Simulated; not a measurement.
# Si3N4 (P6_3/m): Si_i (4-fold void), q = +2

Wanted: the geometry of Si_i (4-fold void) at charge +2 in Si3N4 (P6_3/m), and the states that it brings. We take a cell of 126 host atoms with 1 Si put in.

Program: an electronic-structure code. Level of theory: plane-wave PAW DFT, PBEsol; relaxation and single points of a defect supercell at fixed charge in a uniform background. Results are calculated unless marked as measured.

### Step 1. The starting structure

The cell holds 127 atoms: 55 Si and 72 N. Its edges and angles: a = 13.206 Å, b = 13.206 Å, c = 8.731 Å, α = 90.0°, β = 90.0°, γ = 120.0°. It derives from Si3N4 (space group P6_3/m). Nearest the centre at fractional (0.354, 0.639, 0.218): Si127 at 0.00 Å, N25 at 2.21 Å, Si2 at 2.21 Å, N29 at 2.21 Å, N35 at 2.21 Å, N71 at 2.54 Å, Si5 at 2.58 Å, Si11 at 2.85 Å. The cell carries charge +2.

Screening for the image-charge correction: ε∞ = (4.29, 4.29, 4.37), ε0 = (8.29, 8.29, 8.25), from a response run on this crystal (DFPT, PBEsol) at that run's own cell.

The cell's shortest repeat is 8.7 Å.

### Step 2. Geometry, PBEsol

Each atom starts 0.05 Å or so off its site in a random direction. Forces are taken at one point at (¼, ¼, ¼). The cell holds 2 electrons fewer than the neutral one, with a uniform background that keeps it neutral on the whole.

File qp2.relax/input.yaml:

```yaml
crystal:
  lattice:
    - [11.43668588, 6.60297367, 0.0]
    - [-11.43668588, 6.60297367, 0.0]
    - [0.0, 0.0, 8.73076733]
  atoms:
    - { symbol: Si, position: [0.01950046, 0.80655545, 0.25] }
    - { symbol: Si, position: [0.3528338, 0.47322211, 0.25] }
    - { symbol: Si, position: [0.68616713, 0.13988878, 0.25] }
    - { symbol: Si, position: [0.21294502, 0.01950046, 0.08333333] }
    - { symbol: Si, position: [0.54627835, 0.68616713, 0.08333333] }
    - { symbol: Si, position: [0.87961168, 0.3528338, 0.08333333] }
    - { symbol: Si, position: [0.13988878, 0.45372165, 0.08333333] }
    - { symbol: Si, position: [0.47322211, 0.12038832, 0.08333333] }
    - { symbol: Si, position: [0.80655545, 0.78705498, 0.08333333] }
    - { symbol: Si, position: [0.19344455, 0.21294502, 0.25] }
    - { symbol: Si, position: [0.52677789, 0.87961168, 0.25] }
    - { symbol: Si, position: [0.86011122, 0.54627835, 0.25] }
    - { symbol: Si, position: [0.12038832, 0.6471662, 0.25] }
    - { symbol: Si, position: [0.45372165, 0.31383287, 0.25] }
    - { symbol: Si, position: [0.78705498, 0.98049954, 0.25] }
    - { symbol: Si, position: [0.31383287, 0.86011122, 0.08333333] }
    - { symbol: Si, position: [0.6471662, 0.52677789, 0.08333333] }
    - { symbol: Si, position: [0.98049954, 0.19344455, 0.08333333] }
    - { symbol: "N", position: [0.0, 0.66666667, 0.25] }
    - { symbol: "N", position: [0.33333333, 0.33333333, 0.25] }
    - { symbol: "N", position: [0.66666667, 0.0, 0.25] }
    - { symbol: "N", position: [0.0, 0.33333333, 0.08333333] }
    - { symbol: "N", position: [0.33333333, 0.0, 0.08333333] }
    - { symbol: "N", position: [0.66666667, 0.66666667, 0.08333333] }
    - { symbol: "N", position: [0.21345843, 0.45653274, 0.25] }
    - { symbol: "N", position: [0.54679176, 0.12319941, 0.25] }
    - { symbol: "N", position: [0.8801251, 0.78986608, 0.25] }
    - { symbol: "N", position: [0.09025902, 0.8801251, 0.08333333] }
    - { symbol: "N", position: [0.42359235, 0.54679176, 0.08333333] }
    - { symbol: "N", position: [0.75692569, 0.21345843, 0.08333333] }
    - { symbol: "N", position: [0.12319941, 0.57640765, 0.08333333] }
    - { symbol: "N", position: [0.45653274, 0.24307431, 0.08333333] }
    - { symbol: "N", position: [0.78986608, 0.90974098, 0.08333333] }
    - { symbol: "N", position: [0.21013392, 0.09025902, 0.25] }
    - { symbol: "N", position: [0.54346726, 0.75692569, 0.25] }
    - { symbol: "N", position: [0.87680059, 0.42359235, 0.25] }
    - { symbol: "N", position: [0.1198749, 0.21013392, 0.08333333] }
    - { symbol: "N", position: [0.45320824, 0.87680059, 0.08333333] }
    - { symbol: "N", position: [0.78654157, 0.54346726, 0.08333333] }
    - { symbol: "N", position: [0.24307431, 0.78654157, 0.25] }
    - { symbol: "N", position: [0.57640765, 0.45320824, 0.25] }
    - { symbol: "N", position: [0.90974098, 0.1198749, 0.25] }
    - { symbol: Si, position: [0.01950046, 0.80655545, 0.58333333] }
    - { symbol: Si, position: [0.3528338, 0.47322211, 0.58333333] }
    - { symbol: Si, position: [0.68616713, 0.13988878, 0.58333333] }
    - { symbol: Si, position: [0.21294502, 0.01950046, 0.41666667] }
    - { symbol: Si, position: [0.54627835, 0.68616713, 0.41666667] }
    - { symbol: Si, position: [0.87961168, 0.3528338, 0.41666667] }
    - { symbol: Si, position: [0.13988878, 0.45372165, 0.41666667] }
    - { symbol: Si, position: [0.47322211, 0.12038832, 0.41666667] }
    - { symbol: Si, position: [0.80655545, 0.78705498, 0.41666667] }
    - { symbol: Si, position: [0.19344455, 0.21294502, 0.58333333] }
    - { symbol: Si, position: [0.52677789, 0.87961168, 0.58333333] }
    - { symbol: Si, position: [0.86011122, 0.54627835, 0.58333333] }
    - { symbol: Si, position: [0.12038832, 0.6471662, 0.58333333] }
    - { symbol: Si, position: [0.45372165, 0.31383287, 0.58333333] }
    - { symbol: Si, position: [0.78705498, 0.98049954, 0.58333333] }
    - { symbol: Si, position: [0.31383287, 0.86011122, 0.41666667] }
    - { symbol: Si, position: [0.6471662, 0.52677789, 0.41666667] }
    - { symbol: Si, position: [0.98049954, 0.19344455, 0.41666667] }
    - { symbol: "N", position: [0.0, 0.66666667, 0.58333333] }
    - { symbol: "N", position: [0.33333333, 0.33333333, 0.58333333] }
    - { symbol: "N", position: [0.66666667, 0.0, 0.58333333] }
    - { symbol: "N", position: [0.0, 0.33333333, 0.41666667] }
    - { symbol: "N", position: [0.33333333, 0.0, 0.41666667] }
    - { symbol: "N", position: [0.66666667, 0.66666667, 0.41666667] }
    - { symbol: "N", position: [0.21345843, 0.45653274, 0.58333333] }
    - { symbol: "N", position: [0.54679176, 0.12319941, 0.58333333] }
    - { symbol: "N", position: [0.8801251, 0.78986608, 0.58333333] }
    - { symbol: "N", position: [0.09025902, 0.8801251, 0.41666667] }
    - { symbol: "N", position: [0.42359235, 0.54679176, 0.41666667] }
    - { symbol: "N", position: [0.75692569, 0.21345843, 0.41666667] }
    - { symbol: "N", position: [0.12319941, 0.57640765, 0.41666667] }
    - { symbol: "N", position: [0.45653274, 0.24307431, 0.41666667] }
    - { symbol: "N", position: [0.78986608, 0.90974098, 0.41666667] }
    - { symbol: "N", position: [0.21013392, 0.09025902, 0.58333333] }
    - { symbol: "N", position: [0.54346726, 0.75692569, 0.58333333] }
    - { symbol: "N", position: [0.87680059, 0.42359235, 0.58333333] }
    - { symbol: "N", position: [0.1198749, 0.21013392, 0.41666667] }
    - { symbol: "N", position: [0.45320824, 0.87680059, 0.41666667] }
    - { symbol: "N", position: [0.78654157, 0.54346726, 0.41666667] }
    - { symbol: "N", position: [0.24307431, 0.78654157, 0.58333333] }
    - { symbol: "N", position: [0.57640765, 0.45320824, 0.58333333] }
    - { symbol: "N", position: [0.90974098, 0.1198749, 0.58333333] }
    - { symbol: Si, position: [0.01950046, 0.80655545, 0.91666667] }
    - { symbol: Si, position: [0.3528338, 0.47322211, 0.91666667] }
    - { symbol: Si, position: [0.68616713, 0.13988878, 0.91666667] }
    - { symbol: Si, position: [0.21294502, 0.01950046, 0.75] }
    - { symbol: Si, position: [0.54627835, 0.68616713, 0.75] }
    - { symbol: Si, position: [0.87961168, 0.3528338, 0.75] }
    - { symbol: Si, position: [0.13988878, 0.45372165, 0.75] }
    - { symbol: Si, position: [0.47322211, 0.12038832, 0.75] }
    - { symbol: Si, position: [0.80655545, 0.78705498, 0.75] }
    - { symbol: Si, position: [0.19344455, 0.21294502, 0.91666667] }
    - { symbol: Si, position: [0.52677789, 0.87961168, 0.91666667] }
    - { symbol: Si, position: [0.86011122, 0.54627835, 0.91666667] }
    - { symbol: Si, position: [0.12038832, 0.6471662, 0.91666667] }
    - { symbol: Si, position: [0.45372165, 0.31383287, 0.91666667] }
    - { symbol: Si, position: [0.78705498, 0.98049954, 0.91666667] }
    - { symbol: Si, position: [0.31383287, 0.86011122, 0.75] }
    - { symbol: Si, position: [0.6471662, 0.52677789, 0.75] }
    - { symbol: Si, position: [0.98049954, 0.19344455, 0.75] }
    - { symbol: "N", position: [0.0, 0.66666667, 0.91666667] }
    - { symbol: "N", position: [0.33333333, 0.33333333, 0.91666667] }
    - { symbol: "N", position: [0.66666667, 0.0, 0.91666667] }
    - { symbol: "N", position: [0.0, 0.33333333, 0.75] }
    - { symbol: "N", position: [0.33333333, 0.0, 0.75] }
    - { symbol: "N", position: [0.66666667, 0.66666667, 0.75] }
    - { symbol: "N", position: [0.21345843, 0.45653274, 0.91666667] }
    - { symbol: "N", position: [0.54679176, 0.12319941, 0.91666667] }
    - { symbol: "N", position: [0.8801251, 0.78986608, 0.91666667] }
    - { symbol: "N", position: [0.09025902, 0.8801251, 0.75] }
    - { symbol: "N", position: [0.42359235, 0.54679176, 0.75] }
    - { symbol: "N", position: [0.75692569, 0.21345843, 0.75] }
    - { symbol: "N", position: [0.12319941, 0.57640765, 0.75] }
    - { symbol: "N", position: [0.45653274, 0.24307431, 0.75] }
    - { symbol: "N", position: [0.78986608, 0.90974098, 0.75] }
    - { symbol: "N", position: [0.21013392, 0.09025902, 0.91666667] }
    - { symbol: "N", position: [0.54346726, 0.75692569, 0.91666667] }
    - { symbol: "N", position: [0.87680059, 0.42359235, 0.91666667] }
    - { symbol: "N", position: [0.1198749, 0.21013392, 0.75] }
    - { symbol: "N", position: [0.45320824, 0.87680059, 0.75] }
    - { symbol: "N", position: [0.78654157, 0.54346726, 0.75] }
    - { symbol: "N", position: [0.24307431, 0.78654157, 0.91666667] }
    - { symbol: "N", position: [0.57640765, 0.45320824, 0.91666667] }
    - { symbol: "N", position: [0.90974098, 0.1198749, 0.91666667] }
    - { symbol: Si, position: [0.353657, 0.639349, 0.218405] }
  host:
    repeats: [1, 1, 3]
    atoms:
      - { symbol: Si, position: [0.01950046, 0.80655545, 0.75] }
      - { symbol: Si, position: [0.3528338, 0.47322211, 0.75] }
      # ... 40 more atoms of the perfect host
total_charge: 2
basis:
  ecutwfc: 420
  xc_grid: 2
hamiltonian:
  xc: pbesol
  pseudopotentials: { kind: paw, paw: { folder: soft_1 }, xc_functional: pbe }
kpoints:
  mp_grid: { grid: [1, 1, 1], shift: [0.25, 0.25, 0.25] }
scf:
  occupations: { method: fixed }
  max_iter: 80
output:
  forces: true
  charged_corrections:
    epsilon: [4.29, 4.29, 4.37]
    static_epsilon: [8.29, 8.29, 8.25]
    defect_position: [0.353657, 0.639349, 0.218405]
relax:
  f_tol: 0.02
  max_steps: 80
  random_displacement: { amplitude: 0.05, seed: 1338 }
checkpoint:
  write: "../qp2.relax.run"
  compress: false
  write_wavefunctions: true
  write_every: 100000
```

Started as:

```console
$ dft run input.yaml --threads 8 --pin off --max-ram 15073MiB --backend cpu --events-out ev --progress --plain --runs-dir out
```

Numbers of over 12 decimals in the logs are rounded to 6 here.

The log of the run:

```text
[... repeated set-up lines and file paths are left out, and long positions are rounded to six places ...]
Engine: dft, aarch64-unknown-linux-gnu
Pseudopotentials: kind: paw
Pseudopotential: Si, paw, valence charge 4, recommended cutoff 420 eV (normal), soft_1/Si.paw
Pseudopotential: N, paw, valence charge 5, recommended cutoff 420 eV (normal), soft_1/N.paw
Functional definition: PBEsol
  exchange = pbesol_x
  correlation = pbesol_c
Crystal: 127 atoms, lattice volume = 1318.628 Å³
Basis set: ecut = 420 eV, 25805 PW (Γ), exchange–correlation on 180×180×120 points (8 copies of the dense FFT grid, shifted against one another)
Bands: 416, of which v1, the nominal top of the filled ones, is band 289 counted from 1 (288 counted from 0)
Symmetry: 1 space group operations
k-points: 1
Non-local potential: Si, projectors of the file, l = 0: 2, l = 1: 2, l = 2: 1
Non-local potential: N, projectors of the file, l = 0: 2, l = 1: 2, l = 2: 1
PAW form: soft (Blöchl's): semilocal exchange-correlation on the pseudo side does not see the compensation charge
PAW frozen core: Si, regenerated for the run's functional, and the local potential with it (the file was generated under x = pbe(κ = 0.804, μ = 0.219515), c = pbe(β = 0.066725))
PAW frozen core: N, regenerated for the run's functional, and the local potential with it (the file was generated under x = pbe(κ = 0.804, μ = 0.219515), c = pbe(β = 0.066725))
PAW one-centre angular grid: Si, 110 points (default); XC on 64 Gauss nodes
PAW one-centre angular grid: N, 110 points (default); XC on 64 Gauss nodes
Initial density: superposition of atomic densities (chi_scale 0.1, normalization cell, long waves kept (reshape's long-wave potential 0.22 eV rms))
Initial wavefunctions: pseudopotential atomic-orbital guess
Functional: x = pbesol(κ = 0.804, μ = 0.123457), c = pbesol(β = 0.046)
SCF iter   1: F=—  HF=-61695.332776 eV  |F-HF|=—  |Δ(HF+E_count)|=         —  Δρ=1.51e-1  dr2=3.19e2  ethr=3.10e-3  ⟨swp⟩=6.0  Hψ=1651  notcnv=0  defer=125
preconditioner: auto → Resta (q_TF=auto, 2.378 Å⁻¹)  ε∞=3.6  [insulator: Δε(μ)=2.722 eV  Ē_g=15.323 eV  n_scr=282 (ndim 8)  ℏωp=24.6 eV  f_vac=0.008  ε∞_Penn≈3.6]
SCF iter   2: F=—  HF=-61598.569097 eV  |F-HF|=—  |Δ(HF+E_count)|=    9.68e1  Δρ=4.89e-2  dr2=1.82e1  ethr=3.10e-3  ⟨swp⟩=4.0  Hψ=939  notcnv=0  defer=125
SCF iter   3: F=—  HF=-61595.118242 eV  |F-HF|=—  |Δ(HF+E_count)|=    3.45e0  Δρ=2.41e-2  dr2=4.30e0  ethr=3.10e-3  ⟨swp⟩=1.0  Hψ=424  notcnv=0  defer=125
SCF iter   4: F=—  HF=-61594.458790 eV  |F-HF|=—  |Δ(HF+E_count)|=   6.59e-1  Δρ=3.08e-3  dr2=1.44e-1  ethr=7.43e-4  ⟨swp⟩=4.0  Hψ=586  notcnv=0  defer=125
SCF iter   5: F=—  HF=-61594.464659 eV  |F-HF|=—  |Δ(HF+E_count)|=   5.87e-3  Δρ=1.48e-3  dr2=3.43e-2  ethr=2.49e-5  ⟨swp⟩=4.0  Hψ=589  notcnv=0  defer=125
SCF iter   6: F=—  HF=-61594.477261 eV  |F-HF|=—  |Δ(HF+E_count)|=   1.26e-2  Δρ=5.30e-4  dr2=5.14e-3  ethr=5.94e-6  ⟨swp⟩=3.0  Hψ=588  notcnv=0  defer=125
SCF iter   7: F=—  HF=-61594.479708 eV  |F-HF|=—  |Δ(HF+E_count)|=   2.45e-3  Δρ=2.46e-4  dr2=1.07e-3  ethr=8.89e-7  ⟨swp⟩=2.0  Hψ=704  notcnv=0  defer=125
SCF iter   8: F=—  HF=-61594.480334 eV  |F-HF|=—  |Δ(HF+E_count)|=   6.26e-4  Δρ=7.31e-5  dr2=1.09e-4  ethr=1.85e-7  ⟨swp⟩=2.0  Hψ=581  notcnv=0  defer=125
SCF iter   9: F=—  HF=-61594.480563 eV  |F-HF|=—  |Δ(HF+E_count)|=   2.29e-4  Δρ=3.98e-5  dr2=2.41e-5  ethr=1.89e-8  ⟨swp⟩=2.0  Hψ=584  notcnv=0  defer=125
SCF iter  10: F=-61594.480571 eV  HF=-61594.480571 eV  |F-HF|=4.58e-8  |Δ(HF+E_count)|=   8.10e-6  Δρ=1.24e-5  dr2=2.23e-6  ethr=1.73e-9  ⟨swp⟩=4.0  Hψ=1215  notcnv=0
SCF 1 converged in 10 iterations: F = -61594.480571 eV  dr2 = 2.23e-6
  greatest PAW one-centre occupation: 0.814 electrons in one spin orbital (limit 2), on the Si atom at site 126 (counted from 0), in its partial waves of l = 0
relax step   1: F+E_penalty+E_count = -61594.48057129 eV  Δ(F+E_penalty+E_count) = +0.000e0 eV  max|allowed force component| = 8.012e0 eV/Å  Δτ_max = 0.0000 Å  (10 SCF iters, dr2 threshold 1.00e-5 eV, accepted)
[... the SCF cycles and remarks between the steps are left out from here to the last step ...]
relax step   2: F+E_penalty+E_count = -61599.14316433 eV  Δ(F+E_penalty+E_count) = -4.663e0 eV  max|allowed force component| = 4.529e0 eV/Å  Δτ_max = 0.1854 Å  (6 SCF iters, dr2 threshold 1.00e-4 eV, accepted)
relax step   3: F+E_penalty+E_count = -61601.37749298 eV  Δ(F+E_penalty+E_count) = -2.234e0 eV  max|allowed force component| = 2.409e-1 eV/Å  Δτ_max = 0.1713 Å  (6 SCF iters, dr2 threshold 1.00e-4 eV, accepted)
relax step   4: F+E_penalty+E_count = -61601.40527594 eV  Δ(F+E_penalty+E_count) = -2.778e-2 eV  max|allowed force component| = 2.025e-1 eV/Å  Δτ_max = 0.2000 Å  (7 SCF iters, dr2 threshold 3.63e-6 eV, accepted)
relax step   5: F+E_penalty+E_count = -61601.34664749 eV  Δ(F+E_penalty+E_count) = +5.863e-2 eV  max|allowed force component| = 6.308e-1 eV/Å  Δτ_max = 0.2000 Å  (7 SCF iters, dr2 threshold 2.56e-6 eV, rejected (line search))
relax step   6: F+E_penalty+E_count = -61601.42913607 eV  Δ(F+E_penalty+E_count) = -2.386e-2 eV  max|allowed force component| = 5.052e-2 eV/Å  Δτ_max = 0.0565 Å  (8 SCF iters, accepted)
relax step   7: F+E_penalty+E_count = -61601.43161650 eV  Δ(F+E_penalty+E_count) = -2.480e-3 eV  max|allowed force component| = 3.775e-2 eV/Å  Δτ_max = 0.1000 Å  (7 SCF iters, accepted)
relax step   8: F+E_penalty+E_count = -61601.43237993 eV  Δ(F+E_penalty+E_count) = -7.634e-4 eV  max|allowed force component| = 2.328e-2 eV/Å  Δτ_max = 0.0141 Å  (7 SCF iters, accepted)
SCF iter   1: F=—  HF=-61601.435025 eV  |F-HF|=—  |Δ(HF+E_count)|=         —  Δρ=5.17e-4  dr2=4.39e-3  ethr=1.06e-5  ⟨swp⟩=6.0  Hψ=800  notcnv=0  defer=125
SCF iter   2: F=—  HF=-61601.434014 eV  |F-HF|=—  |Δ(HF+E_count)|=   1.01e-3  Δρ=2.39e-4  dr2=6.05e-4  ethr=7.60e-7  ⟨swp⟩=2.0  Hψ=640  notcnv=0  defer=125
SCF iter   3: F=—  HF=-61601.433864 eV  |F-HF|=—  |Δ(HF+E_count)|=   1.50e-4  Δρ=9.60e-5  dr2=1.16e-4  ethr=1.05e-7  ⟨swp⟩=2.0  Hψ=585  notcnv=0  defer=122
SCF iter   4: F=—  HF=-61601.433839 eV  |F-HF|=—  |Δ(HF+E_count)|=   2.53e-5  Δρ=1.98e-5  dr2=3.72e-6  ethr=2.01e-8  ⟨swp⟩=2.0  Hψ=555  notcnv=0  defer=120
SCF iter   5: F=—  HF=-61601.433085 eV  |F-HF|=—  |Δ(HF+E_count)|=   7.54e-4  Δρ=7.74e-6  dr2=7.37e-7  ethr=6.44e-10  ⟨swp⟩=2.0  Hψ=585  notcnv=0  defer=120
SCF iter   6: F=-61601.433085 eV  HF=-61601.433085 eV  |F-HF|=2.04e-8  |Δ(HF+E_count)|=   3.36e-8  Δρ=2.24e-6  dr2=6.19e-8  ethr=1.73e-11  ⟨swp⟩=3.0  Hψ=1477  notcnv=0
SCF 9 converged in 6 iterations: F = -61601.433085 eV  dr2 = 6.19e-8
relax step   9: F+E_penalty+E_count = -61601.43308538 eV  Δ(F+E_penalty+E_count) = -7.055e-4 eV  max|allowed force component| = 1.113e-2 eV/Å  Δτ_max = 0.0314 Å  (6 SCF iters, accepted)
NSCF: frozen V_eff on 1 k-points
the band table was solved once a step of the walk had ended and its energy, with any forces and stress, was formed, with the checks that follow a solve (2180 applications of the Hamiltonian). They found nothing against the state; [...]
SCF converged after 6 iterations
Free energy (F): -61601.433085 eV
Harris-Foulkes:  -61601.433085 eV  (|F-HF|=2.04e-8)
Internal energy: -61601.433085 eV  (E = F + TS)
E sigma→0 (E₀):  -61601.433085 eV
Fermi energy:    8.084400 eV
--- Per-component energies (eV) ---
  E_band       = 569.939532
  E_kinetic    = 11960.239879
  E_local      = -17936.513628  (includes V_loc(G=0)·N_el)
  E_nonlocal   = 3690.062462
  E_hartree    = 6303.924119
  E_xc         = -7412.194989
  E_vxc        = -8156.441540  (∫ρ·V_xc dr)
  E_paw        = -36288.554718  (= ΣΔE_a)
  E_vpaw       = -1595.317715  (= ΣTr[D̂ρ^β])
  E_aug_tail   = 0.064505  (compensation charges beyond the density's cutoff)
  E_ewald      = -21922.219669
  E_core_change = 3.758953  (= ΣΔE_core)
  E_smearing   = -0.000000  (= −TS)
  E_closure    = -0.000000  (closes the sum)
  E_deformation_potential = 32.937367  (in the stress; not in F)
  Σ components = -61601.433085   (vs F -61601.433085, Δ=0.00e0)
--- Forces (eV/Å), atoms counted from 1 ---
  atom   1  Si    -0.00286372     0.00056729    -0.00117925
  atom   2  Si     0.00489254    -0.00117736     0.00404097
  [... 2 atoms left out ...]
  atom   5  Si    -0.00013262    -0.00066516    -0.00461085
  [... 1 atom left out ...]
  atom   7  Si    -0.00722310     0.00386892     0.00015468
  [... 3 atoms left out ...]
  atom  11  Si    -0.00505374    -0.00436866    -0.00331100
  [... 13 atoms left out ...]
  atom  25  N      0.00724833    -0.00111436     0.00416688
  [... 3 atoms left out ...]
  atom  29  N      0.00551020     0.00864720     0.00347057
  [... 5 atoms left out ...]
  atom  35  N      0.00224182    -0.00826849    -0.00694572
  [... 11 atoms left out ...]
  atom  47  Si     0.00222849    -0.01079946     0.00588309
  [... 23 atoms left out ...]
  atom  71  N      0.00011664    -0.00170037    -0.00006463
  [... 55 atoms left out ...]
  atom 127  Si    -0.00383853     0.01035600     0.00375705
  max |Σ_I F_I| component: 7.63e-5 eV/Å
--- Charged-cell corrections in eV (Makov–Payne, q = +2.000 e, ε = [8.290, 8.290, 8.250]) ---
  F (periodic)     = -61601.433085  (uncorrected; the corrections below are reported, never added to it)
  E_corr1          = +0.873158  (monopole, q²α_M/2ε̄L, of the cell on which ε is isotropic)
  F Makov-Payne    = -61600.559927  (F + E_corr1; no measured alignment; for a localised charge, not one spread in a band: unchecked)
  no potential alignment in this run, which stands beside a crystal: run the host's input off dft write-host-input, and read the two finished runs by dft place-levels (neither reads a slab, a wire or a sheet, whose cell leaves a vacuum)
--- Band table (eV) ---
  k-point 0: bands = ["-9.8837", "-9.5772", "-9.4673", "-9.1822", [... 408 left out ...] "17.2651", "17.2962", "17.3223", "17.3421"]
--- Relaxed structure (9 steps of the walk, 8 accepted, 0 SCFs on fresh bases) ---
  F+E_penalty+E_count = -61601.43308538 eV   max|allowed force component| = 1.113e-2 eV/Å
  atoms:
    - { symbol: Si, position: [0.020290, 0.806944, 0.250747] }
    - { symbol: Si, position: [0.353459, 0.465874, 0.254643] }
    [... 2 atoms left out ...]
    - { symbol: Si, position: [0.557040, 0.690036, 0.079331] }
    [... 1 atom left out ...]
    - { symbol: Si, position: [0.135714, 0.448576, 0.082404] }
    [... 3 atoms left out ...]
    - { symbol: Si, position: [0.530977, 0.888741, 0.252815] }
    [... 13 atoms left out ...]
    - { symbol: N, position: [0.215980, 0.457769, 0.249333] }
    [... 3 atoms left out ...]
    - { symbol: N, position: [0.419937, 0.554565, 0.088273] }
    [... 5 atoms left out ...]
    - { symbol: N, position: [0.533516, 0.752799, 0.247000] }
    [... 11 atoms left out ...]
    - { symbol: Si, position: [0.546996, 0.685255, 0.419187] }
    [... 23 atoms left out ...]
    - { symbol: N, position: [0.422210, 0.547008, 0.416619] }
    [... 55 atoms left out ...]
    - { symbol: Si, position: [0.351493, 0.665113, 0.177908] }
```

Run time: 2.3 min. Hardware: 8 threads of Arm Neoverse V2, shared host; peak memory 3.1 GiB; 17 min of CPU time.

[end of part 1 of 2]

[Logs are printed without paths, hosts, clocks, repeated set-up lines and the standing remarks that a program may print on its own settings, such as how far it seeks lower states.]

[Hosts, paths, dates, database ids (printed as entryN), source tags and the programs' standing remarks are cut or masked in the printed files.]

[A defect's name tells the site on which it was built; relaxed atoms can leave that site.]

[For some hosts the program warned that the k-mesh of the response run may be too coarse for force constants and the static dielectric constant; such warnings are not shown here.]
